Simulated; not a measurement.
# Angle-resolved view of monolayer WCu2S4, part 2 of 3

Wanted: the bands by layer, the work function or ionisation potential, and valence spectra of monolayer WCu2S4. Spin–orbit coupling is left out of the bands unless a step names it.

DFT, PBEsol, plane-wave PAW, default files, scalar-relativistic.

So far, gap on the k-mesh (eV): step 3 (relaxing the atoms) 1.59.

## 4. Bands by layer (continued)

A(k,E), top over k along the path and E. Zero: valence-band maximum.

Ten even steps from '_' (0.00 eV⁻¹) to '@' (1.25 eV⁻¹), each cell a mean:
```
==++++==....::--------------------::--**@@@@@@@@%%##++======
______::++**++++==----::::::--==++++++==--==----::..________
......________....::::------::..____......____....::::::....
________________________________....________________________
__________________..............____________________________
........____________________________________________........
........::::::::::::::::::::::::::::::::::::::::::::........
........................::..................................
____________________________________________________________
____________________________________________________________
......________________________________________________......
....::::::::::....____..........................::::::......
______________........______......__________________________
__________............::::::............____________________
..................::::::::::--::::..........................
______......::::::::::......::::::::::::..............______
++++++====--::..__________________....::::----------====++++
______......::::::..............::::::::::::::::::::....____
............................................................
____________________________________________________________
____________________________________________________________
____________________________________________________________
```
Columns: k along the path (Å⁻¹) from 0 to 1.98; rows upwards: E (eV) from -6.91 to 6.49.

A(k,E), middle over k along the path and E. Zero: valence-band maximum.

Values in eV⁻¹, 12 rows by 16 columns, each cell a mean:
```
0.3 0.2 0.4 0.4 0.5 0.5 0.4 0.4 0.4 0.4 0.5 0.6 0.6 0.4 0.3 0.3
0.6 0.5 0.3 0.2 0.1 0.1 0.1 0.1 0.1 0.2 0.2 0.2 0.2 0.4 0.5 0.6
0.3 0.2 0.1 0.1 0.2 0.2 0.2 0.2 0.2 0.1 0.1 0.1 0.1 0.1 0.1 0.3
1.3 1.3 1.3 1.1 1.0 0.9 0.9 0.9 1.0 1.0 1.2 1.2 1.2 1.3 1.3 1.3
0.2 0.3 0.5 0.7 0.8 0.9 1.0 0.9 0.9 0.8 0.7 0.7 0.6 0.5 0.3 0.2
0.7 0.5 0.2 0.2 0.1 0.1 0.1 0.1 0.1 0.2 0.2 0.2 0.2 0.3 0.5 0.7
0.6 0.8 1.1 1.3 1.7 1.8 1.6 1.7 1.7 1.4 1.3 1.2 1.2 1.1 0.8 0.6
4.3 4.2 4.0 3.8 3.5 3.6 3.9 3.8 3.5 3.7 3.8 3.8 3.8 4.0 4.2 4.3
2.2 2.2 2.4 2.5 2.4 2.2 2.0 2.1 2.3 2.4 2.3 2.2 2.3 2.3 2.2 2.2
2.1 2.1 2.0 1.8 1.8 1.8 1.8 1.8 1.8 1.8 2.0 2.1 2.1 2.2 2.1 2.1
0.6 0.7 0.8 0.8 0.6 0.6 0.6 0.6 0.6 0.8 0.8 0.8 0.8 0.7 0.7 0.6
0.0 0.0 0.1 0.1 0.3 0.4 0.4 0.4 0.4 0.2 0.1 0.1 0.1 0.0 0.0 0.0
```
Columns: k along the path (Å⁻¹) from 0 to 1.98; rows upwards: E (eV) from -6.91 to 6.49.

Peaks of A(k,E) at the labelled points: for each region the eleven nearest the zero at most, each over 6 % of that point's highest, and the highest may be left out; weight and spread sum the levels within three half widths or 0.3 eV, so near peaks share levels. Peaks of the spectral function, the first 40 of 99 rows:

| point | weight on | E (eV) | A (1/eV) | weight near the peak | rms spread of levels (eV) |
| --- | --- | --- | --- | --- | --- |
| M | total | -3.65 | 15.62 | 6 | 0.098 |
| M | total | -3.31 | 9.814 | 4 | 0.106 |
| M | total | -2.25 | 15.8 | 6 | 0.064 |
| M | total | -2.17 | 15.71 | 6 | 0.064 |
| M | total | -1.77 | 4.877 | 1 | 0 |
| M | total | -0.23 | 8.486 | 3 | 0.106 |
| M | total | -0.01 | 4.973 | 3 | 0.106 |
| M | total | 2.03 | 4.613 | 2 | 0.106 |
| M | total | 2.25 | 4.68 | 2 | 0.106 |
| M | total | 2.67 | 4.422 | 1 | 0 |
| M | total | 3.13 | 8.153 | 2 | 0 |
| M | top | -5.11 | 0.369 | 0.088 | 0 |
| M | top | -4.65 | 0.411 | 0.112 | 0.071 |
| M | top | -3.65 | 1.532 | 0.499 | 0.067 |
| M | top | -2.15 | 0.375 | 0.11 | 0.053 |
| M | top | -1.79 | 0.114 | 0.022 | 0 |
| M | top | -0.23 | 0.869 | 0.253 | 0.082 |
| M | top | 2.03 | 0.467 | 0.169 | 0.102 |
| M | top | 2.23 | 0.325 | 0.169 | 0.102 |
| M | top | 2.67 | 0.498 | 0.118 | 0 |
| M | top | 3.13 | 0.525 | 0.127 | 0 |
| M | top | 4.77 | 0.682 | 0.172 | 0 |
| M | middle | -3.65 | 7.446 | 2.684 | 0.097 |
| M | middle | -3.31 | 5.889 | 1.928 | 0.101 |
| M | middle | -2.25 | 12.74 | 4.714 | 0.063 |
| M | middle | -2.17 | 11.96 | 4.714 | 0.063 |
| M | middle | -1.79 | 3.51 | 0.718 | 0 |
| M | middle | -0.23 | 3.523 | 1.288 | 0.108 |
| M | middle | -0.01 | 2.28 | 1.288 | 0.108 |
| M | middle | 2.03 | 1.586 | 0.77 | 0.105 |
| M | middle | 2.25 | 2.018 | 0.77 | 0.105 |
| M | middle | 2.67 | 2.09 | 0.484 | 0 |
| M | middle | 3.13 | 2.88 | 0.701 | 0 |
| Γ | total | -2.93 | 11.58 | 3 | 0.024 |
| Γ | total | -2.45 | 11.45 | 3 | 0.035 |
| Γ | total | -2.09 | 10.81 | 4 | 0.067 |
| Γ | total | -2.01 | 11.27 | 4 | 0.067 |
| Γ | total | -1.67 | 5.84 | 2 | 0.077 |
| Γ | total | -1.53 | 5.488 | 2 | 0.077 |
| Γ | total | -0.71 | 11.27 | 3 | 0.022 |

The DOS has structure finer than the step of the table below, so its rows give means over 1 eV, whole bins alone (the curve runs from -15.2 to 6.27 eV). Peaks (eV: height): total -12.3: 17.4, -3.8: 14.2, -2.1: 19.5, 2.7: 12.0; Cu 3d -3.8: 5.27, -3.1: 4.59, -2.1: 15.4, -0.3: 3.06; S 3p -3.8: 7.07, -3.1: 5.73, -2.5: 5.24, -0.3: 5.74; S 3s -13.1: 2.82, -12.3: 14.9; W 5d -4.2: 2.21, -2.0: 1.53, 2.0: 5.58, 2.7: 4.91.

* holds the states left over by the projection beside any projected weight of its own, shared among the starred shells. The DOS by E, zero at the valence-band maximum; means over each step; 7 of 9 lines; values in states/eV/cell:

```csv
E (eV),total,Cu 3d,S 3p,S 3s,W 5d,Cu 4s,Cu 4p*
-14,0.0760,3.0e-4,0.00187,0.0473,2.4e-4,0.0141,9.0e-6
-13,3.39,0.0476,0.0659,2.49,0.112,0.336,0.00162
-12,4.54,0.123,0.0369,3.87,0.347,0.0943,0.00202
-11,0,0,0,0,0,0,0
-10,0,0,0,0,0,0,0
-9,0,0,0,0,0,0,0
-8,0,0,0,0,0,0,0
-7,3.9e-5,0,1.7e-5,0,1.2e-5,7.7e-6,0
-6,1.33,0.0942,0.595,0.0189,0.379,0.220,0.0151
-5,4.58,0.746,2.34,0.222,0.682,0.345,0.0428
-4,9.53,2.95,4.71,0.220,1.39,0.0549,0.0847
-3,9.29,3.63,4.60,0.143,0.694,0.0455,0.0843
-2,12.5,8.99,2.06,0.188,1.01,0.0572,0.0933
-1,3.80,1.79,1.67,0.0192,0.216,0.0189,0.0583
0,3.00,1.00,1.88,0.00250,0.0443,0.0126,0.0337
1,0.0230,0.00176,0.00685,2.1e-4,0.0125,5.7e-4,7.4e-4
2,5.48,0.369,2.15,0.0542,2.48,0.0721,0.231
3,4.53,0.137,1.87,0.112,1.82,0.0549,0.345
4,0.525,0.00212,0.102,0.0824,0.00716,0.244,0.0385
5,2.37,0.00978,0.328,0.173,0.0681,0.736,0.655
```

Sums over each group's atoms; a table of it gives point samples, which can step over narrow peaks. The DOS of the group by E, zero at the valence-band maximum; 7 of 8 lines; values in states/eV:

```
E (eV)  layer 2: Cu 3d  layer 1: S 3p  layer 3: S 3p  layer 2: W 5d  layer 1: S 3s  layer 3: S 3s  layer 2: Cu 4s
   -14               0              0              0              0              0              0               0
   -13          0.0315         0.0378         0.0378         0.0137          0.982          0.982           0.256
   -12          0.0140        0.00217        0.00217         0.0387          0.221          0.221         0.00398
   -11               0              0              0              0              0              0               0
   -10               0              0              0              0              0              0               0
    -9               0              0              0              0              0              0               0
    -8               0              0              0              0              0              0               0
    -7               0              0              0              0              0              0               0
    -6          0.0884          0.344          0.344          0.460        0.00409        0.00409           0.285
    -5            1.04           1.44           1.44          0.830          0.187          0.187           0.525
    -4            2.79           2.26           2.26           1.61          0.101          0.101          0.0381
    -3            4.03           2.43           2.43          0.868         0.0638         0.0638          0.0249
    -2            12.2           1.05           1.05           1.44          0.101          0.101          0.0679
    -1            1.58          0.737          0.737          0.175        0.00419        0.00419          0.0127
     0           0.321          0.317          0.317        0.00627         3.6e-4         3.6e-4         0.00369
     1               0              0              0              0              0              0               0
     2           0.728           1.86           1.86           4.47         0.0146         0.0146           0.142
     3           0.101          0.740          0.740           1.38         0.0279         0.0279          0.0780
     4         0.00373         0.0924         0.0924         0.0124         0.0745         0.0745           0.437
     5          0.0125          0.113          0.113         0.0815         0.0596         0.0596           0.555
     6         0.00916          0.157          0.157         0.0413         0.0352         0.0352           0.474
```

This run's widths, added to any smearing of the DOS itself: Gaussian 0.1 eV, Lorentzian 0.1 eV. Intensity against binding energy, zero at the valence-band maximum; values in % of the maximum within 13 eV:

| binding energy (eV) | 21.2 eV | 40.8 eV | 250 eV | 1486.7 eV | 8047.8 eV |
| --- | --- | --- | --- | --- | --- |
| -1 | 0.602 | 0.359 | 0.352 | 0.278 | 0.0729 |
| 0 | 11.0 | 4.26 | 5.20 | 3.72 | 0.579 |
| 1 | 23.4 | 14.5 | 14.7 | 11.0 | 2.41 |
| 2 | 75.0 | 89.6 | 85.6 | 62.0 | 14.8 |
| 3 | 74.9 | 41.7 | 36.4 | 31.5 | 9.47 |
| 4 | 90.3 | 48.7 | 29.4 | 34.8 | 15.6 |
| 5 | 47.2 | 22.3 | 11.8 | 18.3 | 11.7 |
| 6 | 17.6 | 8.84 | 2.08 | 6.07 | 4.58 |
| 7 | 0.637 | 0.362 | 0.203 | 0.283 | 0.164 |
| 8 | 0.298 | 0.193 | 0.122 | 0.168 | 0.103 |
| 9 | 0.183 | 0.147 | 0.0916 | 0.150 | 0.108 |
| 10 | 0.126 | 0.156 | 0.0883 | 0.197 | 0.169 |
| 11 | 0.0925 | 0.293 | 0.141 | 0.452 | 0.435 |
| 12 | - | 4.88 | 2.04 | 8.20 | 8.18 |
| 13 | - | 8.23 | 4.41 | 17.7 | 20.2 |
| 14 | - | 0.333 | 0.168 | 0.620 | 0.665 |
| 15 | - | 0.111 | 0.0576 | 0.179 | 0.179 |

Maxima picked by a test of local sharpness, so broad peaks and shoulders can be missing; peaks within 0.45 eV of a curve's cut are left out. Valence peaks, by row, the first 40 of 46 rows:

| photon energy (eV) | binding energy (eV) | height (% of the maximum within 13 eV) | main shell | its share (%) |
| --- | --- | --- | --- | --- |
| 21.2 | 5.657 | 27.66 | W 5d | 56.71 |
| 21.2 | 5.007 | 48.49 | S 3p | 56.42 |
| 21.2 | 4.157 | 96.8 | S 3p | 46.8 |
| 21.2 | 3.807 | 100 | S 3p | 61.5 |
| 21.2 | 3.107 | 81.61 | S 3p | 63.73 |
| 21.2 | 2.557 | 73.8 | S 3p | 60.39 |
| 21.2 | 2.057 | 79.32 | W 5d | 39.16 |
| 21.2 | 0.7072 | 39.46 | S 3p | 70.62 |
| 21.2 | 0.3072 | 55.42 | S 3p | 84.47 |
| 40.8 | 13.16 | 9.558 | S 3s | 88.62 |
| 40.8 | 12.41 | 59.63 | S 3s | 66.72 |
| 40.8 | 5.657 | 13.89 | W 5d | 80.22 |
| 40.8 | 5.007 | 22.92 | W 5d | 58.23 |
| 40.8 | 4.157 | 53.88 | W 5d | 59.6 |
| 40.8 | 3.807 | 52.28 | Cu 3d | 49.47 |
| 40.8 | 3.107 | 44.26 | Cu 3d | 55.99 |
| 40.8 | 2.107 | 100 | Cu 3d | 76.23 |
| 40.8 | 0.7572 | 21.63 | Cu 3d | 68.3 |
| 40.8 | 0.3572 | 21.27 | Cu 3d | 70.46 |
| 250 | 13.16 | 5.242 | S 3s | 87.37 |
| 250 | 12.41 | 24.55 | S 3s | 87.62 |
| 250 | 4.957 | 12.34 | Cu 3d | 61.07 |
| 250 | 4.157 | 28.5 | Cu 3d | 74.25 |
| 250 | 3.807 | 41.88 | Cu 3d | 77.39 |
| 250 | 3.107 | 39.05 | Cu 3d | 79.53 |
| 250 | 2.157 | 100 | Cu 3d | 96.39 |
| 250 | 0.7072 | 22.58 | Cu 3d | 81.64 |
| 250 | 0.3072 | 25.72 | Cu 3d | 73.15 |
| 1487 | 13.16 | 21.29 | S 3s | 88.19 |
| 1487 | 12.41 | 100 | S 3s | 88.21 |
| 1487 | 5.657 | 9.713 | W 5d | 60.53 |
| 1487 | 5.007 | 18.86 | W 5d | 37.33 |
| 1487 | 4.157 | 37.68 | W 5d | 44.97 |
| 1487 | 3.807 | 39.36 | Cu 3d | 46.07 |
| 1487 | 3.107 | 33.76 | Cu 3d | 51.47 |
| 1487 | 2.107 | 69.5 | Cu 3d | 76.9 |
| 1487 | 0.7072 | 16.79 | Cu 3d | 61.42 |
| 1487 | 0.3072 | 18.51 | Cu 3d | 56.88 |
| 8048 | 13.16 | 24.65 | S 3s | 77.99 |
| 8048 | 12.41 | 100 | S 3s | 90.32 |

From the valence-band maximum. The planar mean, electrostatic potential by z:

```
z (Å)  planar mean, electrostatic potential (eV)
    0                                       5.73
    1                                       5.73
    2                                       5.73
    3                                       5.73
    4                                       5.73
    5                                       5.72
    6                                       5.48
    7                                      0.175
    8                                      -4.95
    9                                      -9.95
   10                                      -3.32
   11                                       4.10
   12                                       5.66
   13                                       5.73
   14                                       5.73
   15                                       5.73
   16                                       5.73
   17                                       5.73
```

The intensity has structure finer than the step of the table below, so its rows give means over 0.5 eV, whole bins alone (the curve runs from -15.2 to 1.47 eV). Peaks (eV: height): S K-beta -3.73: 100.0, -0.43: 58.1; S K-beta, E along x -3.73: 105, -0.53: 51.6; S K-beta, E along y -3.73: 105, -0.53: 51.6; S K-beta, E along z -3.23: 104, -0.33: 72.5; S L2,3 -12.43: 95.9.

Shapes are the site's partial DOS without matrix elements, which overweights lines from ligand s bands. The intensity by emission energy less the core level's binding energy, zero at the valence-band maximum; means over each step; values in % of the unpolarised maximum:

```
emission energy less the core level's binding energy (eV)  S K-beta  S K-beta, E along x  S K-beta, E along y  S K-beta, E along z   S L2,3  W L-beta5  Cu L-alpha
                                                    -14.5     0.395                0.356                0.356                0.473    0.151       13.8       0.205
                                                    -14.0     0.558                0.456                0.456                0.762    0.392       16.0       0.266
                                                    -13.5      1.10                0.768                0.768                 1.78     8.04       18.3       0.437
                                                    -13.0      1.57                 1.06                 1.06                 2.59     17.3       20.4       0.863
                                                    -12.5      1.65                 1.05                 1.05                 2.84     65.5       22.0        1.83
                                                    -12.0      1.12                0.812                0.812                 1.75     17.8       22.8        1.21
                                                    -11.5     0.762                0.682                0.682                0.921    0.626       23.0       0.526
                                                    -11.0     0.744                0.722                0.722                0.789    0.232       23.0       0.416
                                                    -10.5     0.813                0.814                0.814                0.811    0.125       23.3       0.414
                                                    -10.0     0.928                0.945                0.945                0.894   0.0791       24.1       0.448
                                                     -9.5      1.09                 1.12                 1.12                 1.02   0.0552       25.8       0.505
                                                     -9.0      1.31                 1.36                 1.36                 1.20   0.0413       28.3       0.584
                                                     -8.5      1.62                 1.71                 1.71                 1.46   0.0327       31.9       0.693
                                                     -8.0      2.09                 2.23                 2.23                 1.81   0.0274       36.7       0.844
                                                     -7.5      2.84                 3.08                 3.08                 2.35   0.0244       42.9        1.06
                                                     -7.0      4.25                 4.77                 4.77                 3.22   0.0237       50.6        1.41
                                                     -6.5      8.01                 9.60                 9.60                 4.82   0.0292       59.7        2.08
                                                     -6.0      17.9                 22.5                 22.5                 8.67    0.148       69.6        3.63
                                                     -5.5      31.3                 37.1                 37.1                 19.7    0.553       79.6        6.56
                                                     -5.0      51.2                 53.8                 53.8                 46.1     2.17       88.5        12.7
                                                     -4.5      71.3                 71.1                 71.1                 71.7     2.38       95.3        22.2
                                                     -4.0      92.8                 95.5                 95.5                 87.2     1.92       99.1        35.4
                                                     -3.5      97.7                 97.9                 97.9                 97.3     1.58       99.7        40.8
                                                     -3.0      89.6                 86.7                 86.7                 95.6     1.14       97.3        49.9
                                                     -2.5      71.4                 70.4                 70.4                 73.4     1.19       92.3        75.4
                                                     -2.0      49.1                 45.5                 45.5                 56.2     1.67       85.1        91.1
                                                     -1.5      36.0                 33.9                 33.9                 40.2     1.11       76.3        50.5
                                                     -1.0      40.4                 38.3                 38.3                 44.5    0.123       66.7        29.4
                                                     -0.5      55.2                 49.7                 49.7                 66.3   0.0753       57.0        25.8
                                                      0.0      34.4                 29.3                 29.3                 44.6   0.0273       48.1        13.9
                                                      0.5      11.1                 9.80                 9.80                 13.8  0.00847       40.2        5.21
                                                      1.0      5.26                 4.76                 4.76                 6.26  0.00652       33.7        2.84
```

Shapes are the site's partial DOS without matrix elements, which overweights lines from ligand s bands. Emission peaks, by row:

| line | energy (eV) | height (%) |
| --- | --- | --- |
| S K-beta | -3.757 | 100 |
| S K-beta | -0.4072 | 58.22 |
| S K-beta, E along x | -3.757 | 105.1 |
| S K-beta, E along x | -0.5072 | 51.76 |
| S K-beta, E along y | -3.757 | 105.1 |
| S K-beta, E along y | -0.5072 | 51.76 |
| S K-beta, E along z | -3.257 | 104.5 |
| S K-beta, E along z | -0.3572 | 72.86 |
| S L2,3 | -13.16 | 21.07 |
| S L2,3 | -12.41 | 100 |
| W L-beta5 | -3.657 | 100 |
| Cu L-alpha | -2.107 | 100 |

The broadened DOS, unweighted empty DOS by E, zero at the valence-band maximum; read off at these points:

E (eV), broadened DOS, unweighted empty DOS (states/eV/cell) and a bar:
```
    -0.93       0.00 
    -0.73       0.00 
    -0.53       0.00 
    -0.43       0.00 
    -0.23       0.00 
    -0.03       0.00 
     0.17       0.00 
     0.27       0.00 
     0.47       0.00 
     0.67       0.00 
     0.87       0.00 
     1.07       0.03 
     1.17       0.09 
     1.37       0.58 ##
     1.57       2.24 ########
     1.77       5.05 ###################
     1.97       6.73 #########################
     2.07       6.66 #########################
     2.27       6.30 ########################
     2.47       7.43 ############################
     2.57       7.99 ##############################
     2.67       7.96 ##############################
     2.77       7.21 ###########################
     2.97       4.44 #################
     3.17       1.97 #######
     3.37       0.69 ###
     3.57       0.38 #
     3.67       0.43 ##
     3.87       0.65 ##
     4.07       0.70 ###
     4.27       0.74 ###
     4.47       1.31 #####
     4.57       1.74 #######
     4.77       2.19 ########
     4.97       2.03 ########
     5.17       2.22 ########
     5.27       2.60 ##########
     5.47       3.56 #############
     5.67       4.23 ################
```

Recipe: projected DOS times atomic cross section and asymmetry factor (linear light, 10° from the polarisation), occupied states only, Fermi edge at 77 K, a Lorentzian width of 0.1 eV growing by 0 eV per eV of binding energy, and a resolution of 0.1 eV. Each atom is damped by exp[−depth/(λ cos θ)], θ = 30° from the normal, λ from the universal curve. Curves are cut 10 eV under the photon energy, above any shell that the free atom's threshold puts out of reach, or at the lower edge of the window: 11.2 eV at 21.2 eV, 15.3 eV at 40.8 eV, 15.3 eV at 250 eV, 15.3 eV at 1486.7 eV and 15.3 eV at 8047.8 eV. A star in tables and legends marks shells that hold the states left over by the projection (1.1 % of the filled ones), a stand-in for orbitals that the files don't project on. Matrix elements of the solid and inelastic losses aren't modelled, nor non-dipole terms, which matter above 3 keV.

Run time: 26 s on 4 threads of Intel Xeon Platinum 8488C (Sapphire Rapids), shared host (SCF, states at listed k-points, fields at the nuclei and DOS, PBEsol, Cu2WS4, 7 atoms, k-mesh 6×6×1, cutoff 420 eV).

[end of part 2 of 3]

[Logs are printed without paths, hosts, clocks, repeated set-up lines and the standing remarks that a program may print on its own settings, such as how far it seeks lower states.]

[Hosts, paths, dates, database ids (printed as entryN), source tags and the programs' standing remarks are cut or masked in the printed files.]

[Maps of the electrostatic potential energy from the program leave out the sawtooth potential of an applied field or a dipole correction, so their vacuum need not be flat; work functions include it.]
